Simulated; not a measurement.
# ZnS (F-43m): V_Zn, q = +1

Wanted: the geometry of V_Zn at charge +1 in ZnS (F-43m), and the states that it brings. We take a cell of 24 host atoms with 1 Zn taken out.

Calculated with an electronic-structure code; plane-wave PAW DFT, r2SCAN; relaxation and single points of a defect supercell at fixed charge in a uniform background.

### 1. Set-up

The cell holds 23 atoms: 11 Zn and 12 S. Cell: a = 7.623 Å, b = 7.623 Å, c = 11.435 Å, α = 60.0°, β = 60.0°, γ = 60.0°. It derives from ZnS (space group F-43m). Nearest the centre at fractional (0.500, 0.500, 0.667): S4 at 2.33 Å, S6 at 2.33 Å, S16 at 2.33 Å, S10 at 2.33 Å, Zn7 at 3.81 Å, Zn13 at 3.81 Å, Zn19 at 3.81 Å, Zn11 at 3.81 Å. The cell carries charge +1.

As a file:

```xyz
23
Lattice="0.0000 5.3903 5.3903 5.3903 0.0000 5.3903 8.0855 8.0855 0.0000" Properties=species:S:1:pos:R:3 pbc="T T T"
Zn    0.0000    0.0000    0.0000
S     4.0427    4.0427    4.0427
Zn    2.6952    2.6952    0.0000
S     6.7379    6.7379    4.0427
Zn    5.3903    5.3903    0.0000
S     9.4331    9.4331    4.0427
Zn    2.6952    0.0000    2.6952
S     6.7379    4.0427    6.7379
Zn    5.3903    2.6952    2.6952
S     9.4331    6.7379    6.7379
Zn    8.0855    5.3903    2.6952
S    12.1282    9.4331    6.7379
Zn    0.0000    2.6952    2.6952
S     4.0427    6.7379    6.7379
Zn    2.6952    5.3903    2.6952
S     6.7379    9.4331    6.7379
Zn    5.3903    8.0855    2.6952
S     9.4331   12.1282    6.7379
Zn    2.6952    2.6952    5.3903
S     6.7379    6.7379    9.4331
Zn    5.3903    5.3903    5.3903
S     9.4331    9.4331    9.4331
S    12.1282   12.1282    9.4331
```

Known beforehand: the electronic dielectric constant, 6.09, and the static one, 9.21, computed on the host (DFPT, PBEsol, on the r2SCAN cell), and a cell off the functional's own equilibrium shifts the ionic part.

The cell's shortest repeat is 7.6 Å.

The total moment is held at 1 μB.

### 2. Geometry, r2SCAN

Random displacements of about 0.05 Å break the site symmetry at the start, so that the relaxation can reach a distorted minimum if there is one. Forces are taken on a 2×2×2 shifted mesh. The cell holds 1 electron fewer than the neutral one, with a uniform background that keeps it neutral on the whole. The electron count is odd, so at least one spin is unpaired; this run locks the moment at 1 μB.

Contents of qp1_M1.relax/input.yaml:

```yaml
crystal:
  lattice:
    - [0.0, 2.69516123, 2.69516123]
    - [2.69516123, 0.0, 2.69516123]
    - [2.69516123, 2.69516123, 0.0]
  atoms:
    - { symbol: Zn, position: [0.0, 0.0, 0.0] }
    - { symbol: S, position: [0.75, 0.75, 0.75] }
  supercell: [2, 2, 3]
  defects: [{ vacancy: 22 }]
total_charge: 1
basis:
  ecutwfc: 500
  xc_grid: 2
hamiltonian:
  xc: r2scan
  pseudopotentials: { kind: paw, paw: { folder: soft_1 } }
kpoints:
  mp_grid: { grid: [2, 2, 2], shift: [0.5, 0.5, 0.5] }
magnetization:
  spin_polarized: true
  initial_magnetization: 1
  spin_locking: { lock_magnetization: hard }
scf:
  occupations: { method: fixed }
  max_iter: 80
output:
  forces: true
  charged_corrections: { epsilon: 6.09, static_epsilon: 9.21 }
relax:
  f_tol: 0.02
  max_steps: 80
  random_displacement: { amplitude: 0.05, seed: 7325 }
checkpoint:
  write: "../qp1_M1.relax.run"
  compress: false
  write_wavefunctions: true
  write_every: 100000
```

Started as:

```sh
$ dft run input.yaml --threads 4 --pin off --max-ram 7536MiB --backend cpu --events-out ev --progress --plain --runs-dir out
```

Numbers of over 12 decimals in the logs are rounded to 6 here.

Output:

```text
[... repeated set-up lines and file paths are left out, and long positions are rounded to six places ...]
Warning: This run holds its total moment fixed (magnetization.spin_locking.lock_magnetization: hard) and mixes its density by anderson or broyden (scf.mixing.algorithm, typed or taken by auto). [...]
Engine: dft, aarch64-unknown-linux-gnu
Pseudopotentials: kind: paw
Pseudopotential: Zn, paw, valence charge 12, recommended cutoff 500 eV (meta_gga), soft_1/Zn.paw
Pseudopotential: S, paw, valence charge 6, recommended cutoff 500 eV (meta_gga), soft_1/S.paw
Functional definition: r2SCAN
  parameter k0 = 0.174
  parameter k1 = 0.065
  parameter a1 = 4.9479
  exchange = r2scan_x(k0 = k0, k1 = k1, a1 = a1)
  correlation = r2scan_c
Crystal: 23 atoms, lattice volume = 469.857 Å³
Basis set: ecut = 500 eV, 11859 PW (Γ), exchange–correlation on 120×120×180 points (8 copies of the dense FFT grid, shifted against one another)
Bands: 125, of which v1, the nominal top of the filled ones, is band 102 counted from 1 (101 counted from 0)
Symmetry: 1 space group operations
k-points: 4 of 8 (time reversal used)
Non-local potential: Zn, projectors of the file, l = 0: 2, l = 1: 2, l = 2: 3, l = 3: 1
Non-local potential: S, projectors of the file, l = 0: 2, l = 1: 2, l = 2: 1
PAW form: soft (Blöchl's): semilocal exchange-correlation on the pseudo side does not see the compensation charge
PAW frozen core: Zn, regenerated for the run's functional (the file was generated under x = pbe(κ = 0.804, μ = 0.219515), c = pbe(β = 0.066725))
PAW frozen core: S, regenerated for the run's functional (the file was generated under x = pbe(κ = 0.804, μ = 0.219515), c = pbe(β = 0.066725))
PAW one-centre angular grid: Zn, 590 points (default); XC on 160 Gauss nodes
PAW one-centre angular grid: S, 302 points (default); XC on 160 Gauss nodes
Initial density: superposition of atomic densities (chi_scale 0.1, normalization cell, long waves kept (reshape's long-wave potential 0.16 eV rms))
Starting moments: Σ|m| = 1 μB on 23 of 23 sites
Initial wavefunctions: pseudopotential atomic-orbital guess
Functional: x = r2scan, c = r2scan; τ floored in thin density (d = 2e-4 eV/Å³)
SCF iter   1: F=—  HF=-47478.834896 eV  |F-HF|=—  |Δ(HF+E_count)|=         —  Δρ=3.90e-2 (↑3.37e-2 ↓3.90e-2)  dr2=1.63e1  dr2_τ=4.16e-2  dr2_m=6.93e-2  M=1.000 μB ∫|m|=1.024 μB  β_m=1.20  ethr=3.10e-3  ⟨swp⟩=5.5  Hψ=3728  notcnv=0  defer=160
preconditioner: auto → Resta (q_TF=auto, 2.372 Å⁻¹)  ε∞=5.0  [insulator: Δε(μ)=0.049 eV  Ē_g=12.129 eV  n_scr=108 (ndim 8)  ℏωp=24.4 eV  f_vac=0.006  ε∞_Penn≈5.0]
spin=Collinear: Resta preconditioning applied to the charge; magnetization (m = ρ↑ − ρ↓) channel mixes plain (no charge-response kernel on spin).
SCF iter   2: F=—  HF=-47476.134102 eV  |F-HF|=—  |Δ(HF+E_count)|=    2.70e0  Δρ=1.82e-2 (↑1.82e-2 ↓1.77e-2)  dr2=4.16e0  dr2_τ=1.36e-2  dr2_m=6.34e-3  M=1.000 μB ∫|m|=1.218 μB  β_m=1.20  ethr=3.10e-3  ⟨swp⟩=2.0  Hψ=1840  notcnv=0  defer=168  κ⁻¹=1.0e0(r=1)
SCF iter   3: F=—  HF=-47475.749944 eV  |F-HF|=—  |Δ(HF+E_count)|=   3.84e-1  Δρ=8.16e-3 (↑7.70e-3 ↓8.16e-3)  dr2=9.13e-1  dr2_τ=5.28e-3  dr2_m=4.71e-3  M=1.000 μB ∫|m|=1.477 μB  β_m=1.20  ethr=2.05e-3  ⟨swp⟩=3.0  Hψ=1801  notcnv=0  defer=171  κ⁻¹=1.7e-1(r=2)
SCF iter   4: F=—  HF=-47475.710557 eV  |F-HF|=—  |Δ(HF+E_count)|=   3.94e-2  Δρ=4.47e-3 (↑4.38e-3 ↓4.47e-3)  dr2=3.44e-1  dr2_τ=9.47e-4  dr2_m=2.94e-3  M=1.000 μB ∫|m|=1.640 μB  β_m=1.20  ethr=4.50e-4  ⟨swp⟩=3.0  Hψ=1635  notcnv=0  defer=172  κ⁻¹=8.7e-3(r=3)
SCF iter   5: F=—  HF=-47475.790674 eV  |F-HF|=—  |Δ(HF+E_count)|=   8.01e-2  Δρ=2.12e-3 (↑2.12e-3 ↓1.91e-3)  dr2=6.25e-2  dr2_τ=3.41e-4  dr2_m=2.02e-3  M=1.000 μB ∫|m|=1.701 μB  β_m=1.20  ethr=1.69e-4  ⟨swp⟩=3.1  Hψ=1758  notcnv=0  defer=172  κ⁻¹=3.1e-3(r=4)
SCF iter   6: F=—  HF=-47475.811390 eV  |F-HF|=—  |Δ(HF+E_count)|=   2.07e-2  Δρ=1.66e-3 (↑1.66e-3 ↓1.66e-3)  dr2=3.76e-2  dr2_τ=1.11e-4  dr2_m=6.50e-4  M=1.000 μB ∫|m|=1.672 μB  β_m=1.20  ethr=3.08e-5  ⟨swp⟩=2.2  Hψ=1732  notcnv=0  defer=172  κ⁻¹=6.4e-4(r=5)
SCF iter   7: F=—  HF=-47475.816695 eV  |F-HF|=—  |Δ(HF+E_count)|=   5.30e-3  Δρ=6.08e-4 (↑6.08e-4 ↓5.02e-4)  dr2=5.93e-3  dr2_τ=3.21e-5  dr2_m=1.94e-4  M=1.000 μB ∫|m|=1.706 μB  β_m=1.20  ethr=1.85e-5  ⟨swp⟩=3.0  Hψ=1704  notcnv=0  defer=172  κ⁻¹=1.6e-4(r=6)
SCF iter   8: F=—  HF=-47475.816416 eV  |F-HF|=—  |Δ(HF+E_count)|=   2.78e-4  Δρ=3.92e-4 (↑3.31e-4 ↓3.92e-4)  dr2=2.35e-3  dr2_τ=7.81e-6  dr2_m=3.39e-5  M=1.000 μB ∫|m|=1.731 μB  β_m=1.20  ethr=2.92e-6  ⟨swp⟩=2.0  Hψ=1660  notcnv=0  defer=172  κ⁻¹=8.3e-5(r=7)
SCF iter   9: F=—  HF=-47475.816224 eV  |F-HF|=—  |Δ(HF+E_count)|=   1.92e-4  Δρ=1.90e-4 (↑1.90e-4 ↓1.75e-4)  dr2=6.64e-4  dr2_τ=3.13e-6  dr2_m=1.22e-5  M=1.000 μB ∫|m|=1.726 μB  β_m=1.20  ethr=1.16e-6  ⟨swp⟩=2.0  Hψ=1660  notcnv=0  defer=172  κ⁻¹=4.5e-5(r=8)
SCF iter  10: F=—  HF=-47475.816528 eV  |F-HF|=—  |Δ(HF+E_count)|=   3.04e-4  Δρ=1.36e-4 (↑1.22e-4 ↓1.36e-4)  dr2=2.27e-4  dr2_τ=1.81e-6  dr2_m=1.53e-5  M=1.000 μB ∫|m|=1.712 μB  β_m=1.20  ethr=3.27e-7  ⟨swp⟩=2.0  Hψ=1607  notcnv=0  defer=172  κ⁻¹=1.9e-5(r=8)
SCF iter  11: F=—  HF=-47475.816632 eV  |F-HF|=—  |Δ(HF+E_count)|=   1.04e-4  Δρ=9.63e-5 (↑9.34e-5 ↓9.63e-5)  dr2=1.28e-4  dr2_τ=7.56e-7  dr2_m=6.67e-6  M=1.000 μB ∫|m|=1.707 μB  β_m=1.20  ethr=1.12e-7  ⟨swp⟩=2.0  Hψ=1593  notcnv=0  defer=172  κ⁻¹=6.6e-5(r=8)
SCF iter  12: F=—  HF=-47475.816725 eV  |F-HF|=—  |Δ(HF+E_count)|=   9.27e-5  Δρ=6.06e-5 (↑6.06e-5 ↓5.75e-5)  dr2=4.75e-5  dr2_τ=2.96e-7  dr2_m=2.04e-6  M=1.000 μB ∫|m|=1.699 μB  β_m=1.20  ethr=6.29e-8  ⟨swp⟩=2.0  Hψ=1674  notcnv=0  defer=172  κ⁻¹=5.7e-5(r=8)
SCF iter  13: F=—  HF=-47475.816774 eV  |F-HF|=—  |Δ(HF+E_count)|=   4.98e-5  Δρ=2.57e-5 (↑2.30e-5 ↓2.57e-5)  dr2=9.72e-6  dr2_τ=5.84e-8  dr2_m=2.71e-7  M=1.000 μB ∫|m|=1.689 μB  β_m=1.20  ethr=4.93e-9  ⟨swp⟩=3.0  Hψ=4684  notcnv=0  κ⁻¹=5.7e-5(r=8)
SCF iter  14: F=—  HF=-47475.816774 eV  |F-HF|=—  |Δ(HF+E_count)|=   1.26e-7  Δρ=1.61e-5 (↑1.54e-5 ↓1.61e-5)  dr2=2.88e-6  dr2_τ=1.42e-8  dr2_m=7.01e-8  M=1.000 μB ∫|m|=1.688 μB  β_m=1.20  ethr=4.79e-9  ⟨swp⟩=4.0  Hψ=3386  notcnv=0  κ⁻¹=3.3e-5(r=8)
SCF iter  15: F=—  HF=-47475.816775 eV  |F-HF|=—  |Δ(HF+E_count)|=   8.60e-7  Δρ=9.01e-6 (↑7.36e-6 ↓9.01e-6)  dr2=7.77e-7  dr2_τ=8.47e-9  dr2_m=7.49e-8  M=1.000 μB ∫|m|=1.688 μB  β_m=1.20  ethr=1.42e-9  ⟨swp⟩=3.8  Hψ=2687  notcnv=0  κ⁻¹=9.5e-5(r=8)
SCF iter  16: F=-47475.816776 eV  HF=-47475.816776 eV  |F-HF|=2.46e-7  |Δ(HF+E_count)|=   5.31e-7  Δρ=3.60e-6 (↑3.49e-6 ↓3.60e-6)  dr2=1.49e-7  dr2_τ=1.92e-9  dr2_m=1.99e-8  M=1.000 μB ∫|m|=1.688 μB  ethr=3.83e-10  ⟨swp⟩=3.0  Hψ=2656  notcnv=0
[...]
SCF iter  10: F=—  HF=-47476.017519 eV  |F-HF|=—  |Δ(HF+E_count)|=   2.78e-8  Δρ=1.94e-6 (↑1.94e-6 ↓1.61e-6)  dr2=7.08e-8  dr2_τ=4.06e-10  dr2_m=2.94e-9  M=1.000 μB ∫|m|=2.492 μB  β_m=1.20  ethr=4.93e-11  ⟨swp⟩=2.8  Hψ=3638  notcnv=0  κ⁻¹=4.7e-5(r=8)
SCF iter  11: F=—  HF=-47476.017519 eV  |F-HF|=—  |Δ(HF+E_count)|=   1.06e-8  Δρ=1.04e-6 (↑1.01e-6 ↓1.04e-6)  dr2=1.87e-8  dr2_τ=1.94e-10  dr2_m=1.47e-9  M=1.000 μB ∫|m|=2.492 μB  β_m=1.20  ethr=3.49e-11  ⟨swp⟩=4.0  Hψ=3429  notcnv=0  κ⁻¹=2.7e-5(r=8)
SCF iter  12: F=-47476.017519 eV  HF=-47476.017519 eV  |F-HF|=1.00e-9  |Δ(HF+E_count)|=   3.97e-9  Δρ=6.42e-7 (↑5.27e-7 ↓6.42e-7)  dr2=7.21e-9  dr2_τ=3.87e-11  dr2_m=2.57e-10  M=1.000 μB ∫|m|=2.492 μB  ethr=9.20e-12  ⟨swp⟩=3.4  Hψ=2663  notcnv=0
SCF 7 converged in 12 iterations: F = -47476.017519 eV  dr2 = 7.21e-9
relax step   7: F+E_penalty+E_count = -47476.01751874 eV  Δ(F+E_penalty+E_count) = -5.420e-4 eV  max|allowed force component| = 7.260e-3 eV/Å  Δτ_max = 0.0096 Å  (12 SCF iters, accepted)
NSCF: frozen V_eff on 4 k-points
the band table was solved once a step of the walk had ended and its energy, with any forces and stress, was formed, with the checks that follow a solve (5327 applications of the Hamiltonian). They found nothing against the state; [...]
iter 1 solved again at ethr=3.56e-12 eV; its pass at ethr=3.10e-3 eV (dr2=7.24e-9 eV) is discarded
SCF iter   1: F=—  HF=-47476.017519 eV  |F-HF|=—  |Δ(HF+E_count)|=         —  Δρ=6.42e-7 (↑5.27e-7 ↓6.42e-7)  dr2=7.21e-9  dr2_τ=3.86e-11  dr2_m=2.57e-10  M=1.000 μB ∫|m|=2.492 μB  β_m=1.20  ethr=3.56e-12  ⟨swp⟩=1.0  Hψ=2784  notcnv=0
SCF iter   2: F=-47476.017519 eV  HF=-47476.017519 eV  |F-HF|=7.35e-10  |Δ(HF+E_count)|=   1.06e-9  Δρ=4.61e-7 (↑3.83e-7 ↓4.61e-7)  dr2=4.66e-9  dr2_τ=1.37e-11  dr2_m=6.37e-11  M=1.000 μB ∫|m|=2.492 μB  ethr=3.55e-12  ⟨swp⟩=3.0  Hψ=2329  notcnv=0
SCF 8 converged in 2 iterations: F = -47476.017519 eV  dr2 = 4.66e-9
NSCF: frozen V_eff on 4 k-points
the band table was solved once a step of the walk had ended and its energy, with any forces and stress, was formed, with the checks that follow a solve (3919 applications of the Hamiltonian). They found nothing against the state; [...]
SCF converged after 2 iterations
Stability not checked: this state was not tested for a lower state beside it, because the mixer in use, unlike msr1, does not test its closes by its own steps (another_mixer; see scf.mixing.algorithm and scf.lower_state_search)
Magnetization: 1.0000 μB (102.0000 up, 101.0000 down)
Absolute magnetization: 2.5135 μB (∫|ρ↑−ρ↓|, with the PAW one-centre terms)
Spin contamination: 0.7294 ħ² per cell (⟨S²⟩ above its minimum at these occupations)
Per-site moments (μB) at R_I (Å): [(-0.00568108, 0.959105), (-0.017887, 0.961799), (-0.00440515, 0.959518), [... 20 left out ...]
Free energy (F): -47476.017519 eV
Harris-Foulkes:  -47476.017519 eV  (|F-HF|=7.35e-10)
Internal energy: -47476.017519 eV  (E = F + TS)
E sigma→0 (E₀):  -47476.017519 eV
Fermi energy:    4.849745 (↑ 4.809528, ↓ 4.889961) eV
--- Per-component energies (eV) ---
  E_band       = -137.904532
  E_kinetic    = 2854.619746
  E_local      = -26186.571076  (includes V_loc(G=0)·N_el)
  E_nonlocal   = 9490.924722
  E_hartree    = 10073.687092
  E_xc         = -1763.214902
  E_vxc        = -1615.264593  (∫ρ·V_xc dr)
  E_paw        = -28476.082906  (= ΣΔE_a)
  E_vpaw       = -4908.119932  (= ΣTr[D̂ρ^β])
  E_aug_tail   = 0.000768  (compensation charges beyond the density's cutoff)
  E_vtau       = 79.130600  (kinetic-family band-sum trace: ∫τ·v_τ [+ j·A + Jᵃ·Aᵃ] dr)
  E_ewald      = -13466.054977
  E_core_change = -3.325986  (= ΣΔE_core)
  E_smearing   = -0.000000  (= −TS)
  E_closure    = 0.000000  (closes the sum)
  E_deformation_potential = 11.415402  (in the stress; not in F)
  Σ components = -47476.017519   (vs F -47476.017519, Δ=0.00e0)
--- Forces (eV/Å), atoms counted from 1 ---
  atom   1  Zn    -0.00175879    -0.00245716    -0.00350200
  atom   2  S      0.00269630     0.00181274     0.00101031
  atom   3  Zn    -0.00318485    -0.00585357    -0.00322907
  atom   4  S     -0.00120857     0.00025166     0.00122838
  atom   5  Zn     0.00184398     0.00050942    -0.00430299
  atom   6  S      0.00167309     0.00521712     0.00728139
  atom   7  Zn    -0.00032896    -0.00476028    -0.00634697
  atom   8  S      0.00109215     0.00251688     0.00273678
  atom   9  Zn     0.00085429    -0.00278507    -0.00636725
  atom  10  S     -0.00131989    -0.00335202     0.00199781
  atom  11  Zn     0.00006968     0.00130225    -0.00246989
  atom  12  S      0.00129720     0.00129018     0.00430866
  atom  13  Zn    -0.00316970    -0.00338369    -0.00472320
  atom  14  S      0.00468643     0.00133399     0.00202499
  atom  15  Zn    -0.00379812     0.00119276    -0.00429157
  atom  16  S     -0.00162900    -0.00088331     0.00076625
  atom  17  Zn     0.00262899     0.00020503    -0.00009844
  atom  18  S     -0.00043476     0.00044963     0.00493157
  atom  19  Zn     0.00134883     0.00078083    -0.00299449
  atom  20  S      0.00360973     0.00361094     0.00439600
  atom  21  Zn    -0.00706328    -0.00466016    -0.00113093
  atom  22  S      0.00191745     0.00531723     0.00203876
  atom  23  S     -0.00004485     0.00224270     0.00720849
  max |Σ_I F_I| component: 4.73e-4 eV/Å
--- Charged-cell corrections in eV (Makov–Payne, q = +1.000 e, ε = 9.210) ---
  F (periodic)     = -47476.017519  (uncorrected; the corrections below are reported, never added to it)
  E_corr1          = +0.280269  (monopole, q²α_M/2εL)
  F Makov-Payne    = -47475.737250  (F + E_corr1; no measured alignment; for a localised charge, not one spread in a band: unchecked)
  no potential alignment in this run, which stands beside a crystal: run the host's input off dft write-host-input, and read the two finished runs by dft place-levels (neither reads a slab, a wire or a sheet, whose cell leaves a vacuum)
--- Band table (eV; the first three rows and the last of 8) ---
  k-point 0 ↑: bands = ["-8.6541", "-8.1066", "-7.9991", "-7.8972", [... 117 left out ...] "11.9524", "11.9788", "12.0517", "12.2249"]
  k-point 1 ↑: bands = ["-8.5450", "-8.3420", "-8.0040", "-7.8851", [... 117 left out ...] "11.7874", "11.8140", "12.0188", "12.2099"]
  [... further k-points left out ...]
--- Relaxed structure (7 steps of the walk, 7 accepted, 0 SCFs on fresh bases) ---
  F+E_penalty+E_count = -47476.01751874 eV   max|allowed force component| = 7.260e-3 eV/Å
  atoms:
    - { symbol: Zn, position: [-0.000626, -0.002196, 0.002097] }
    - { symbol: S, position: [0.376375, 0.374609, 0.245184] }
    - { symbol: Zn, position: [-0.000191, -0.001936, 0.334336] }
    - { symbol: S, position: [0.365475, 0.363975, 0.578313] }
    - { symbol: Zn, position: [-0.004867, -0.006490, 0.673678] }
    - { symbol: S, position: [0.376843, 0.375303, 0.915312] }
    - { symbol: Zn, position: [0.006957, 0.496594, -0.000503] }
    - { symbol: S, position: [0.374758, 0.873832, 0.251205] }
    - { symbol: Zn, position: [0.000463, 0.498074, 0.333864] }
    - { symbol: S, position: [0.365715, 0.896154, 0.581947] }
    - { symbol: Zn, position: [-0.005555, 0.502093, 0.672661] }
    - { symbol: S, position: [0.374546, 0.873659, 0.920292] }
    - { symbol: Zn, position: [0.498135, 0.005313, -0.000453] }
    - { symbol: S, position: [0.875540, 0.373080, 0.251161] }
    - { symbol: Zn, position: [0.499652, -0.001318, 0.334018] }
    - { symbol: S, position: [0.898196, 0.364090, 0.581804] }
    - { symbol: Zn, position: [0.503410, -0.007125, 0.672673] }
    - { symbol: S, position: [0.875248, 0.373003, 0.920289] }
    - { symbol: Zn, position: [0.501306, 0.499685, -0.005763] }
    - { symbol: S, position: [0.874263, 0.872638, 0.252508] }
    - { symbol: Zn, position: [0.500426, 0.498784, 0.329436] }
    - { symbol: S, position: [0.875490, 0.874156, 0.584830] }
    - { symbol: S, position: [0.873343, 0.871849, 0.921058] }
```

Wall time 5 min (4 threads of Arm Neoverse V2, shared host); peak memory 2.3 GiB.

Relaxation path:

```csv
step,energy less that of the first step (eV),largest force component (eV/Å)
1,0.0000,0.5603
2,-0.1290,0.3275
3,-0.1916,0.0619
4,-0.1952,0.0521
5,-0.1994,0.0325
6,-0.2002,0.0259
7,-0.2007,0.0073
```

The atoms that moved most (Å, from the sites as typed, ahead of the random displacement, the mean shift of all atoms taken out):

```csv
atom,dx,dy,dz,length
S4,-0.098,-0.099,-0.104,0.174
S16,-0.069,0.106,0.073,0.146
S10,0.105,-0.068,0.070,0.143
Zn19,-0.047,-0.047,0.012,0.067
Zn5,0.023,0.023,-0.055,0.064
Zn11,0.061,0.012,-0.012,0.064
Zn17,0.012,0.060,-0.014,0.063
S2,-0.039,-0.039,0.012,0.056
```

Final coordinates:

```xyz
23
Lattice="0.0000 5.3903 5.3903 5.3903 0.0000 5.3903 8.0855 8.0855 0.0000" Properties=species:S:1:pos:R:3 pbc="T T T"
Zn    0.0051    0.0136   -0.0152
S     4.0017    4.0112    4.0480
Zn    2.6928    2.7022   -0.0115
S     6.6379    6.6460    3.9320
Zn    5.4120    5.4208   -0.0612
S     9.4237    9.4320    4.0543
Zn    2.6727    0.0334    2.7143
S     6.7413    4.0512    6.7303
Zn    5.3842    2.7019    2.6873
S     9.5359    6.6766    6.8019
Zn    8.1452    5.4088    2.6765
S    12.1503    9.4599    6.7282
Zn    0.0250    2.6814    2.7137
S     4.0418    6.7502    6.7305
Zn    2.6936    5.3940    2.6862
S     6.6667    9.5457    6.8041
Zn    5.4005    8.1524    2.6751
S     9.4516   12.1588    6.7285
Zn    2.6469    2.6556    5.3957
S     6.7455    6.7542    9.4164
Zn    5.3523    5.3611    5.3861
S     9.4406    9.4478    9.4312
S    12.1468   12.1548    9.4071
```

The largest force component ends at 0.0073 eV/Å, within the tolerance of 0.02 eV/Å. The energy fell by 0.20 eV, counted from the randomly displaced start.

The atoms nearest to the centre after the run:

```csv
atom,distance (Å)
S6,2.321
S10,2.466
S16,2.479
S4,2.509
Zn19,3.749
Zn7,3.782
Zn13,3.789
Zn15,3.803
Zn17,3.805
Zn5,3.806
Zn9,3.810
Zn11,3.812
Zn21,3.859
```

(Continued in part 2 of 2.)

[Logs are printed without paths, hosts, clocks, repeated set-up lines and the standing remarks that a program may print on its own settings, such as how far it seeks lower states.]

[Hosts, paths, dates, database ids (printed as entryN), source tags and the programs' standing remarks are cut or masked in the printed files.]

[A defect's name tells the site on which it was built; relaxed atoms can leave that site.]

[For some hosts the program warned that the k-mesh of the response run may be too coarse for force constants and the static dielectric constant; such warnings are not shown here.]
